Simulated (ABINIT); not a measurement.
# Beyond one shot: BiOCl (P4/nmm)

How far does self-consistency move the gap of BiOCl (P4/nmm)?

Method: PBEsol and many-body steps on it, plane waves, in ABINIT 10.8.3.

**What was measured.**

- Gap 3.36 eV: optical gap from Kubelka-Munk/Tauc analysis; UV-vis diffuse reflectance; powder (solvothermal hierarchical microspheres made without additive) (“Hydrothermal Crystallization of Bismuth Oxychlorides (BiOCl) Using Different Shape Control Reagents”, 2021, pmc:8123882).

- Gap 3.44 eV: optical gap from Tauc plot; UV-vis diffuse reflectance; powder (hydrothermal powder) (“Synergistic Piezo-Photocatalysis of BiOCl/NaNbO3 Heterojunction Piezoelectric Composite for High-Efficient Organic Pollutant Degradation”, 2022, pmc:8839476).

Report form: the programs' logs are mostly left out.

### 1. The structure

It takes space group P4/nmm (No. 129, tetragonal). Conventional cell: a = 3.886 Å, b = 3.886 Å, c = 7.349 Å, α = 90.00°, β = 90.00°, γ = 90.00°. Nearest to Bi lie 4 O at 2.31 Å and 4 Cl at 3.06 Å. Cl has 4 Bi at 3.06 Å nearest. O has 4 Bi at 2.31 Å nearest. Farther neighbours and most contacts between anions are not listed.

The cell and positions come from the Crystallography Open Database and are kept as given unless a step says otherwise. Spin-orbit coupling is left out unless a step names it.

### 2. Empty states on the mesh, 4×4×2 mesh, 89 bands

This step: ABINIT 10.8.3; DFT, PBEsol, plane waves, norm-conserving pseudopotentials.

The sums over transitions need many empty states on a uniform mesh; this step solves for them.

Input file run.abi:

```
acell 3*1.0 Angstrom
rprim 
  3.885510000000 0.000000000000 0.000000000000
  0.000000000000 3.885510000000 0.000000000000
  0.000000000000 0.000000000000 7.348900000000
ntypat 3
znucl 83 17 8
natom 6
typat 1 1 2 2 3 3
xred 
  0.500000000000 0.000000000000 0.329040000000
  0.000000000000 0.500000000000 0.670960000000
  0.000000000000 0.500000000000 0.147200000000
  0.500000000000 0.000000000000 0.852800000000
  0.000000000000 0.000000000000 0.500000000000
  0.500000000000 0.500000000000 0.500000000000
pp_dirpath "pseudos"
pseudos "Bi.upf, Cl.upf, O.upf"
ecut 42
ngkpt 4 4 2
nshiftk 1
shiftk 0 0 0
kptopt 1
chksymbreak 0
iscf -2
irdden 1
istwfk *1
nband 89
nbdbuf 8
tolwfr 1e-09
nstep 60
prtvol 0
indata_prefix "in"
outdata_prefix "out"
tmpdata_prefix "tmp"
```

Launch:

```
OMP_NUM_THREADS=1 mpirun -n 8 abinit run.abi > log
```

The job ended after 43 s (8 MPI ranks of Intel Xeon 6975P-C (Granite Rapids), shared host; peak memory 0.88 GiB; 5.7 min of CPU time).

This step gave:

| Property | Result |
| --- | --- |
| gap | 2.625 eV |
| k of the valence top | 0.5, 0, 0.5 |
| k of the conduction bottom | 0, 0, 0.5 |
| least direct gap | 2.929 eV |
| k points computed | 12 |
| lowest point of the top converged band, above the valence top | 25.60 eV |

On this mesh the gap is 2.625 eV.

The density comes from a self-consistent run that is not shown.

### 3. Screening, 4×4×2 mesh, 81 bands, screening to 87.1 eV

The RPA dielectric matrix is built and inverted for each q.

This step: RPA screening on PBEsol, plane waves, norm-conserving pseudopotentials.

run.abi, as its differences from that of step 2:

```diff
@@ -24,10 +24,11 @@
 chksymbreak 0
-iscf -2
-irdden 1
 istwfk *1
-nband 89
-nbdbuf 8
-tolwfr 1e-09
-nstep 60
-prtvol 0
+occopt 1
+irdwfk 1
+optdriver 3
+nband 81
+ecuteps 3.2
+inclvkb 2
+awtr 1
+symchi 1
 indata_prefix "in"
```

Wall time 60 s (8 MPI ranks); peak memory 4.5 GiB.

This step gave:

| Item | Value |
| --- | --- |
| ε∞ with local fields, on this mesh, along the program's q direction | 6.043 |
| the same without local fields | 6.820 |
| plasma frequency | 29.91 eV |
| plane waves in the screening matrix | 195 |

Local fields lower ε∞ by 11 %. On a Γ-centred mesh this coarse the value itself is usually too large, while a short band sum pulls it down.

### 4. G0W0

The self-energy is evaluated for the states that the input lists, and the levels follow from it, in one-shot runs by the linearised quasiparticle equation.

This step: G0W0 on PBEsol, plane waves, norm-conserving pseudopotentials.

run.abi, as its differences from that of step 3:

```diff
@@ -27,8 +27,19 @@
 irdwfk 1
-optdriver 3
+optdriver 4
 nband 81
+gwcalctyp 0
+ecutsigx 42
+symsigma 1
+nkptgw 3
+kptgw 
+  0.5000000000 0.0000000000 0.5000000000
+  0.0000000000 0.0000000000 0.5000000000
+  0.0000000000 0.0000000000 0.0000000000
+bdgw 
+  35 38
+  35 38
+  35 38
 ecuteps 3.2
-inclvkb 2
-awtr 1
-symchi 1
+irdscr 1
+ppmodel 1
 indata_prefix "in"
```

Run time: 8.6 s. Hardware: 8 MPI ranks; peak memory 2.5 GiB.

Numbers from this step:

| Item | Value |
| --- | --- |
| G0W0 gap on the points computed | 3.768 eV |
| starting gap on the mesh | 2.625 eV |
| k of the valence top | 0.5, 0, 0.5 |
| k of the conduction bottom | 0, 0, 0.5 |
| Z at the valence top | 0.794 |
| Z at the conduction bottom | 0.837 |
| least direct G0W0 gap on the computed points | 3.889 eV |

The gap on the mesh goes from 2.62 eV to 3.77 eV, a correction of +1.14 eV.

### 5. QSGW, cycle 1

This step: QSGW on PBEsol, plane waves, norm-conserving pseudopotentials.

run.abi, as its differences from that of step 4:

```diff
@@ -29,14 +29,32 @@
 nband 81
-gwcalctyp 0
+gwcalctyp 28
 ecutsigx 42
-symsigma 1
-nkptgw 3
+symsigma 0
+nkptgw 12
 kptgw 
+  0.0000000000 0.0000000000 0.0000000000
+  0.2500000000 0.0000000000 0.0000000000
+  0.5000000000 0.0000000000 0.0000000000
+  0.2500000000 0.2500000000 0.0000000000
+  0.5000000000 0.2500000000 0.0000000000
+  0.5000000000 0.5000000000 0.0000000000
+  0.0000000000 0.0000000000 0.5000000000
+  0.2500000000 0.0000000000 0.5000000000
   0.5000000000 0.0000000000 0.5000000000
-  0.0000000000 0.0000000000 0.5000000000
-  0.0000000000 0.0000000000 0.0000000000
+  0.2500000000 0.2500000000 0.5000000000
+  0.5000000000 0.2500000000 0.5000000000
+  0.5000000000 0.5000000000 0.5000000000
 bdgw 
-  35 38
-  35 38
-  35 38
+  23 44
+  23 44
+  23 44
+  23 44
+  23 44
+  23 44
+  23 44
+  23 44
+  23 44
+  23 44
+  23 44
+  23 44
 ecuteps 3.2
@@ -44,2 +62,3 @@
 ppmodel 1
+rhoqpmix 0.3
 indata_prefix "in"
```

Elapsed: 3.2 min, on 8 MPI ranks; peak memory 10 GiB.

This step gave:

```yaml
quasiparticle_gap_on_the_mesh: 3.806 eV
gap_of_the_density_functional_on_the_mesh: 2.625 eV
k_of_the_valence_top: 0.25, 0, 0.5
k_of_the_conduction_bottom: 0, 0, 0.5
z_at_the_valence_top: 1
z_at_the_conduction_bottom: 1
least_direct_quasiparticle_gap_on_the_computed_points: 4.032 eV
```

Against G0W0 in ABINIT (4×4×2 mesh, 81 bands, screening to 87.1 eV, Godby-Needs plasmon pole), the gap moves by +0.038 eV.

### 6. Screening, 4×4×2 mesh, 81 bands, screening to 87.1 eV

This step: RPA screening on PBEsol, plane waves, norm-conserving pseudopotentials.

Input file run.abi:

```
acell 3*1.0 Angstrom
rprim 
  3.885510000000 0.000000000000 0.000000000000
  0.000000000000 3.885510000000 0.000000000000
  0.000000000000 0.000000000000 7.348900000000
ntypat 3
znucl 83 17 8
natom 6
typat 1 1 2 2 3 3
xred 
  0.500000000000 0.000000000000 0.329040000000
  0.000000000000 0.500000000000 0.670960000000
  0.000000000000 0.500000000000 0.147200000000
  0.500000000000 0.000000000000 0.852800000000
  0.000000000000 0.000000000000 0.500000000000
  0.500000000000 0.500000000000 0.500000000000
pp_dirpath "pseudos"
pseudos "Bi.upf, Cl.upf, O.upf"
ecut 42
ngkpt 4 4 2
nshiftk 1
shiftk 0 0 0
kptopt 1
chksymbreak 0
istwfk *1
occopt 1
irdwfk 1
optdriver 3
nband 81
ecuteps 3.2
inclvkb 2
awtr 1
symchi 1
gwcalctyp 28
mbpt_sciss 1.458 eV
nqptdm 1
qptdm 
  0 0 0
indata_prefix "in"
outdata_prefix "out"
tmpdata_prefix "tmp"
```

Run time: 26 s. Hardware: 8 MPI ranks; peak memory 4.4 GiB.

This step gave:

```yaml
eps_infinity_with_local_fields_on_this_mesh_along_the_program_s_q_direction: 5.117
the_same_without_local_fields: 5.708
plasma_frequency: 29.91 eV
plane_waves_in_the_screening_matrix: 195
```

This screening uses the functional's bands under a rigid shift, the mean opening of the cycle before.

### 7. Screening, 4×4×2 mesh, 81 bands, screening to 87.1 eV

This step: RPA screening on PBEsol from quasiparticle energies and orbitals, plane waves, norm-conserving pseudopotentials.

run.abi, as its differences from that of step 6:

```diff
@@ -33,7 +33,17 @@
 symchi 1
+irdqps 1
 gwcalctyp 28
-mbpt_sciss 1.458 eV
-nqptdm 1
+nqptdm 11
 qptdm 
-  0 0 0
+  0.2500000000 0.0000000000 0.0000000000
+  0.5000000000 0.0000000000 0.0000000000
+  0.2500000000 0.2500000000 0.0000000000
+  0.5000000000 0.2500000000 0.0000000000
+  0.5000000000 0.5000000000 0.0000000000
+  0.0000000000 0.0000000000 0.5000000000
+  0.2500000000 0.0000000000 0.5000000000
+  0.5000000000 0.0000000000 0.5000000000
+  0.2500000000 0.2500000000 0.5000000000
+  0.5000000000 0.2500000000 0.5000000000
+  0.5000000000 0.5000000000 0.5000000000
 indata_prefix "in"
```

Input file mrgscr.stdin:

```
2
merged
q0_SCR
out_SCR
1
```

Launch:

```
OMP_NUM_THREADS=1 mpirun -n 8 abinit run.abi > log; mrgscr < mrgscr.stdin
```

Wall time 36 s (8 MPI ranks); peak memory 4.2 GiB.

This step gave:

* plasma frequency: 29.91 eV
* plane waves in the screening matrix: 195

This screening reads the quasiparticle levels of the cycle before.

### 8. QSGW, cycle 2

The corrected levels of the last cycle go back in.

This step: QSGW on PBEsol, plane waves, norm-conserving pseudopotentials.

run.abi, as its differences from that of step 7:

```diff
@@ -27,12 +27,10 @@
 irdwfk 1
-optdriver 3
+optdriver 4
 nband 81
-ecuteps 3.2
-inclvkb 2
-awtr 1
-symchi 1
-irdqps 1
 gwcalctyp 28
-nqptdm 11
-qptdm 
+ecutsigx 42
+symsigma 0
+nkptgw 12
+kptgw 
+  0.0000000000 0.0000000000 0.0000000000
   0.2500000000 0.0000000000 0.0000000000
@@ -48,2 +46,20 @@
   0.5000000000 0.5000000000 0.5000000000
+bdgw 
+  23 44
+  23 44
+  23 44
+  23 44
+  23 44
+  23 44
+  23 44
+  23 44
+  23 44
+  23 44
+  23 44
+  23 44
+ecuteps 3.2
+irdscr 1
+ppmodel 1
+irdqps 1
+rhoqpmix 0.3
 indata_prefix "in"
```

Launch:

```
OMP_NUM_THREADS=1 mpirun -n 8 abinit run.abi > log
```

Run time: 3.1 min. Hardware: 8 MPI ranks; peak memory 10 GiB; 25 min of CPU time.

This step gave:

```
quasiparticle gap on the mesh                         : 4.060 eV
gap of the density functional on the mesh             : 2.625 eV
k of the valence top                                  : 0.5, 0, 0
k of the conduction bottom                            : 0, 0, 0.5
least direct quasiparticle gap on the computed points : 4.354 eV
```

Against the cycle before, the gap moves by +0.254 eV.

### 9. Screening, 4×4×2 mesh, 81 bands, screening to 87.1 eV

This step: RPA screening on PBEsol, plane waves, norm-conserving pseudopotentials.

Input file run.abi:

```
acell 3*1.0 Angstrom
rprim 
  3.885510000000 0.000000000000 0.000000000000
  0.000000000000 3.885510000000 0.000000000000
  0.000000000000 0.000000000000 7.348900000000
ntypat 3
znucl 83 17 8
natom 6
typat 1 1 2 2 3 3
xred 
  0.500000000000 0.000000000000 0.329040000000
  0.000000000000 0.500000000000 0.670960000000
  0.000000000000 0.500000000000 0.147200000000
  0.500000000000 0.000000000000 0.852800000000
  0.000000000000 0.000000000000 0.500000000000
  0.500000000000 0.500000000000 0.500000000000
pp_dirpath "pseudos"
pseudos "Bi.upf, Cl.upf, O.upf"
ecut 42
ngkpt 4 4 2
nshiftk 1
shiftk 0 0 0
kptopt 1
chksymbreak 0
istwfk *1
occopt 1
irdwfk 1
optdriver 3
nband 81
ecuteps 3.2
inclvkb 2
awtr 1
symchi 1
gwcalctyp 28
mbpt_sciss 1.742 eV
nqptdm 1
qptdm 
  0 0 0
indata_prefix "in"
outdata_prefix "out"
tmpdata_prefix "tmp"
```

The job ended after 26 s (8 MPI ranks; peak memory 4.5 GiB).

Numbers from this step:

```yaml
eps_infinity_with_local_fields_on_this_mesh_along_the_program_s_q_direction: 4.979
the_same_without_local_fields: 5.544
plasma_frequency: 29.91 eV
plane_waves_in_the_screening_matrix: 195
```

This screening uses the functional's bands under a rigid shift, the mean opening of the cycle before.

### 10. Screening, 4×4×2 mesh, 81 bands, screening to 87.1 eV

This step: RPA screening on PBEsol from quasiparticle energies and orbitals, plane waves, norm-conserving pseudopotentials.

run.abi, as its differences from that of step 9:

```diff
@@ -33,7 +33,17 @@
 symchi 1
+irdqps 1
 gwcalctyp 28
-mbpt_sciss 1.742 eV
-nqptdm 1
+nqptdm 11
 qptdm 
-  0 0 0
+  0.2500000000 0.0000000000 0.0000000000
+  0.5000000000 0.0000000000 0.0000000000
+  0.2500000000 0.2500000000 0.0000000000
+  0.5000000000 0.2500000000 0.0000000000
+  0.5000000000 0.5000000000 0.0000000000
+  0.0000000000 0.0000000000 0.5000000000
+  0.2500000000 0.0000000000 0.5000000000
+  0.5000000000 0.0000000000 0.5000000000
+  0.2500000000 0.2500000000 0.5000000000
+  0.5000000000 0.2500000000 0.5000000000
+  0.5000000000 0.5000000000 0.5000000000
 indata_prefix "in"
```

mrgscr.stdin is that of step 7.

Launch:

```
OMP_NUM_THREADS=1 mpirun -n 8 abinit run.abi > log; mrgscr < mrgscr.stdin
```

Wall time 37 s (8 MPI ranks); peak memory 4.2 GiB.

This step gave:

```yaml
plasma_frequency: 29.91 eV
plane_waves_in_the_screening_matrix: 195
```

This screening reads the quasiparticle levels of the cycle before.

### 11. QSGW, cycle 3

This step: QSGW on PBEsol, plane waves, norm-conserving pseudopotentials.

run.abi, as its differences from that of step 10:

```diff
@@ -27,12 +27,10 @@
 irdwfk 1
-optdriver 3
+optdriver 4
 nband 81
-ecuteps 3.2
-inclvkb 2
-awtr 1
-symchi 1
-irdqps 1
 gwcalctyp 28
-nqptdm 11
-qptdm 
+ecutsigx 42
+symsigma 0
+nkptgw 12
+kptgw 
+  0.0000000000 0.0000000000 0.0000000000
   0.2500000000 0.0000000000 0.0000000000
@@ -48,2 +46,20 @@
   0.5000000000 0.5000000000 0.5000000000
+bdgw 
+  23 44
+  23 44
+  23 44
+  23 44
+  23 44
+  23 44
+  23 44
+  23 44
+  23 44
+  23 44
+  23 44
+  23 44
+ecuteps 3.2
+irdscr 1
+ppmodel 1
+irdqps 1
+rhoqpmix 0.3
 indata_prefix "in"
```

Launch:

```
OMP_NUM_THREADS=1 mpirun -n 8 abinit run.abi > log
```

Wall time 3.2 min (8 MPI ranks); peak memory 10 GiB.

Numbers from this step:

- quasiparticle gap on the mesh: 4.128 eV
- gap of the density functional on the mesh: 2.625 eV
- k of the valence top: 0.5, 0, 0
- k of the conduction bottom: 0, 0, 0.5
- least direct quasiparticle gap on the computed points: 4.499 eV

Against the cycle before, the gap moves by +0.068 eV.

### 12. Screening, 4×4×2 mesh, 81 bands, screening to 87.1 eV

This step: RPA screening on PBEsol, plane waves, norm-conserving pseudopotentials.

Input file run.abi:

```
acell 3*1.0 Angstrom
rprim 
  3.885510000000 0.000000000000 0.000000000000
  0.000000000000 3.885510000000 0.000000000000
  0.000000000000 0.000000000000 7.348900000000
ntypat 3
znucl 83 17 8
natom 6
typat 1 1 2 2 3 3
xred 
  0.500000000000 0.000000000000 0.329040000000
  0.000000000000 0.500000000000 0.670960000000
  0.000000000000 0.500000000000 0.147200000000
  0.500000000000 0.000000000000 0.852800000000
  0.000000000000 0.000000000000 0.500000000000
  0.500000000000 0.500000000000 0.500000000000
pp_dirpath "pseudos"
pseudos "Bi.upf, Cl.upf, O.upf"
ecut 42
ngkpt 4 4 2
nshiftk 1
shiftk 0 0 0
kptopt 1
chksymbreak 0
istwfk *1
occopt 1
irdwfk 1
optdriver 3
nband 81
ecuteps 3.2
inclvkb 2
awtr 1
symchi 1
gwcalctyp 28
mbpt_sciss 1.843 eV
nqptdm 1
qptdm 
  0 0 0
indata_prefix "in"
outdata_prefix "out"
tmpdata_prefix "tmp"
```

Wall time 25 s (8 MPI ranks); peak memory 4.5 GiB.

This step gave:

| Item | Value |
| --- | --- |
| ε∞ with local fields, on this mesh, along the program's q direction | 4.933 |
| the same without local fields | 5.488 |
| plasma frequency | 29.91 eV |
| plane waves in the screening matrix | 195 |

This screening uses the functional's bands under a rigid shift, the mean opening of the cycle before.

### 13. Screening, 4×4×2 mesh, 81 bands, screening to 87.1 eV

This step: RPA screening on PBEsol from quasiparticle energies and orbitals, plane waves, norm-conserving pseudopotentials.

run.abi, as its differences from that of step 12:

```diff
@@ -33,7 +33,17 @@
 symchi 1
+irdqps 1
 gwcalctyp 28
-mbpt_sciss 1.843 eV
-nqptdm 1
+nqptdm 11
 qptdm 
-  0 0 0
+  0.2500000000 0.0000000000 0.0000000000
+  0.5000000000 0.0000000000 0.0000000000
+  0.2500000000 0.2500000000 0.0000000000
+  0.5000000000 0.2500000000 0.0000000000
+  0.5000000000 0.5000000000 0.0000000000
+  0.0000000000 0.0000000000 0.5000000000
+  0.2500000000 0.0000000000 0.5000000000
+  0.5000000000 0.0000000000 0.5000000000
+  0.2500000000 0.2500000000 0.5000000000
+  0.5000000000 0.2500000000 0.5000000000
+  0.5000000000 0.5000000000 0.5000000000
 indata_prefix "in"
```

mrgscr.stdin is that of step 10.

Launch:

```
OMP_NUM_THREADS=1 mpirun -n 8 abinit run.abi > log; mrgscr < mrgscr.stdin
```

Run time: 36 s. Hardware: 8 MPI ranks; peak memory 4.2 GiB; 4.8 min of CPU time.

This step gave:

```
plasma frequency                    : 29.91 eV
plane waves in the screening matrix : 195
```

This screening reads the quasiparticle levels of the cycle before.

### 14. QSGW, cycle 4

This step: QSGW on PBEsol, plane waves, norm-conserving pseudopotentials.

run.abi, as its differences from that of step 13:

```diff
@@ -27,12 +27,10 @@
 irdwfk 1
-optdriver 3
+optdriver 4
 nband 81
-ecuteps 3.2
-inclvkb 2
-awtr 1
-symchi 1
-irdqps 1
 gwcalctyp 28
-nqptdm 11
-qptdm 
+ecutsigx 42
+symsigma 0
+nkptgw 12
+kptgw 
+  0.0000000000 0.0000000000 0.0000000000
   0.2500000000 0.0000000000 0.0000000000
@@ -48,2 +46,20 @@
   0.5000000000 0.5000000000 0.5000000000
+bdgw 
+  23 44
+  23 44
+  23 44
+  23 44
+  23 44
+  23 44
+  23 44
+  23 44
+  23 44
+  23 44
+  23 44
+  23 44
+ecuteps 3.2
+irdscr 1
+ppmodel 1
+irdqps 1
+rhoqpmix 0.3
 indata_prefix "in"
```

Launch:

```
OMP_NUM_THREADS=1 mpirun -n 8 abinit run.abi > log
```

Run time: 3.2 min. Hardware: 8 MPI ranks; peak memory 10 GiB; 25 min of CPU time.

Numbers from this step:

- quasiparticle gap on the mesh: 4.121 eV
- gap of the density functional on the mesh: 2.625 eV
- k of the valence top: 0.5, 0, 0
- k of the conduction bottom: 0, 0, 0.5
- least direct quasiparticle gap on the computed points: 4.479 eV

Against the cycle before, the gap moves by −0.007 eV.

### 15. Screening, 4×4×2 mesh, 81 bands, screening to 87.1 eV

This step: RPA screening on PBEsol, plane waves, norm-conserving pseudopotentials.

Input file run.abi:

```
acell 3*1.0 Angstrom
rprim 
  3.885510000000 0.000000000000 0.000000000000
  0.000000000000 3.885510000000 0.000000000000
  0.000000000000 0.000000000000 7.348900000000
ntypat 3
znucl 83 17 8
natom 6
typat 1 1 2 2 3 3
xred 
  0.500000000000 0.000000000000 0.329040000000
  0.000000000000 0.500000000000 0.670960000000
  0.000000000000 0.500000000000 0.147200000000
  0.500000000000 0.000000000000 0.852800000000
  0.000000000000 0.000000000000 0.500000000000
  0.500000000000 0.500000000000 0.500000000000
pp_dirpath "pseudos"
pseudos "Bi.upf, Cl.upf, O.upf"
ecut 42
ngkpt 4 4 2
nshiftk 1
shiftk 0 0 0
kptopt 1
chksymbreak 0
istwfk *1
occopt 1
irdwfk 1
optdriver 3
nband 81
ecuteps 3.2
inclvkb 2
awtr 1
symchi 1
gwcalctyp 28
mbpt_sciss 1.822 eV
nqptdm 1
qptdm 
  0 0 0
indata_prefix "in"
outdata_prefix "out"
tmpdata_prefix "tmp"
```

Wall time 26 s (8 MPI ranks); peak memory 4.5 GiB; 3.4 min of CPU time.

Numbers from this step:

```yaml
eps_infinity_with_local_fields_on_this_mesh_along_the_program_s_q_direction: 4.942
the_same_without_local_fields: 5.500
plasma_frequency: 29.91 eV
plane_waves_in_the_screening_matrix: 195
```

This screening uses the functional's bands under a rigid shift, the mean opening of the cycle before.

### 16. Screening, 4×4×2 mesh, 81 bands, screening to 87.1 eV

This step: RPA screening on PBEsol from quasiparticle energies and orbitals, plane waves, norm-conserving pseudopotentials.

run.abi, as its differences from that of step 15:

```diff
@@ -33,7 +33,17 @@
 symchi 1
+irdqps 1
 gwcalctyp 28
-mbpt_sciss 1.822 eV
-nqptdm 1
+nqptdm 11
 qptdm 
-  0 0 0
+  0.2500000000 0.0000000000 0.0000000000
+  0.5000000000 0.0000000000 0.0000000000
+  0.2500000000 0.2500000000 0.0000000000
+  0.5000000000 0.2500000000 0.0000000000
+  0.5000000000 0.5000000000 0.0000000000
+  0.0000000000 0.0000000000 0.5000000000
+  0.2500000000 0.0000000000 0.5000000000
+  0.5000000000 0.0000000000 0.5000000000
+  0.2500000000 0.2500000000 0.5000000000
+  0.5000000000 0.2500000000 0.5000000000
+  0.5000000000 0.5000000000 0.5000000000
 indata_prefix "in"
```

mrgscr.stdin is that of step 13.

Launch:

```
OMP_NUM_THREADS=1 mpirun -n 8 abinit run.abi > log; mrgscr < mrgscr.stdin
```

It took 35 s on 8 MPI ranks; peak memory 4.2 GiB.

This step gave:

- plasma frequency: 29.91 eV
- plane waves in the screening matrix: 195

This screening reads the quasiparticle levels of the cycle before.

(Continued in part 2 of 2.)

[Paths, hosts, dates, memory and timing lines, banners, echoed tables and standing remarks are left out of the program output.]

[Logs are printed without paths, hosts, clocks, repeated set-up lines and the standing remarks that a program may print on its own settings, such as how far it seeks lower states.]

[Runs of the session that timed out or met a known fault of the program may be left out.]

[Hosts, paths, dates, database ids (printed as entryN), source tags and the programs' standing remarks are cut or masked in the printed files.]

[G0W0 gaps are taken among the corrected bands and points alone; a level outside them can change the order at an edge.]

[Where the unnamed code stands beside ABINIT at settings called matched, ABINIT's density can come from a denser mesh and the files from another edition; pairs whose starting gaps differed by over 0.03 eV were left out, so agreement reads better than it is.]
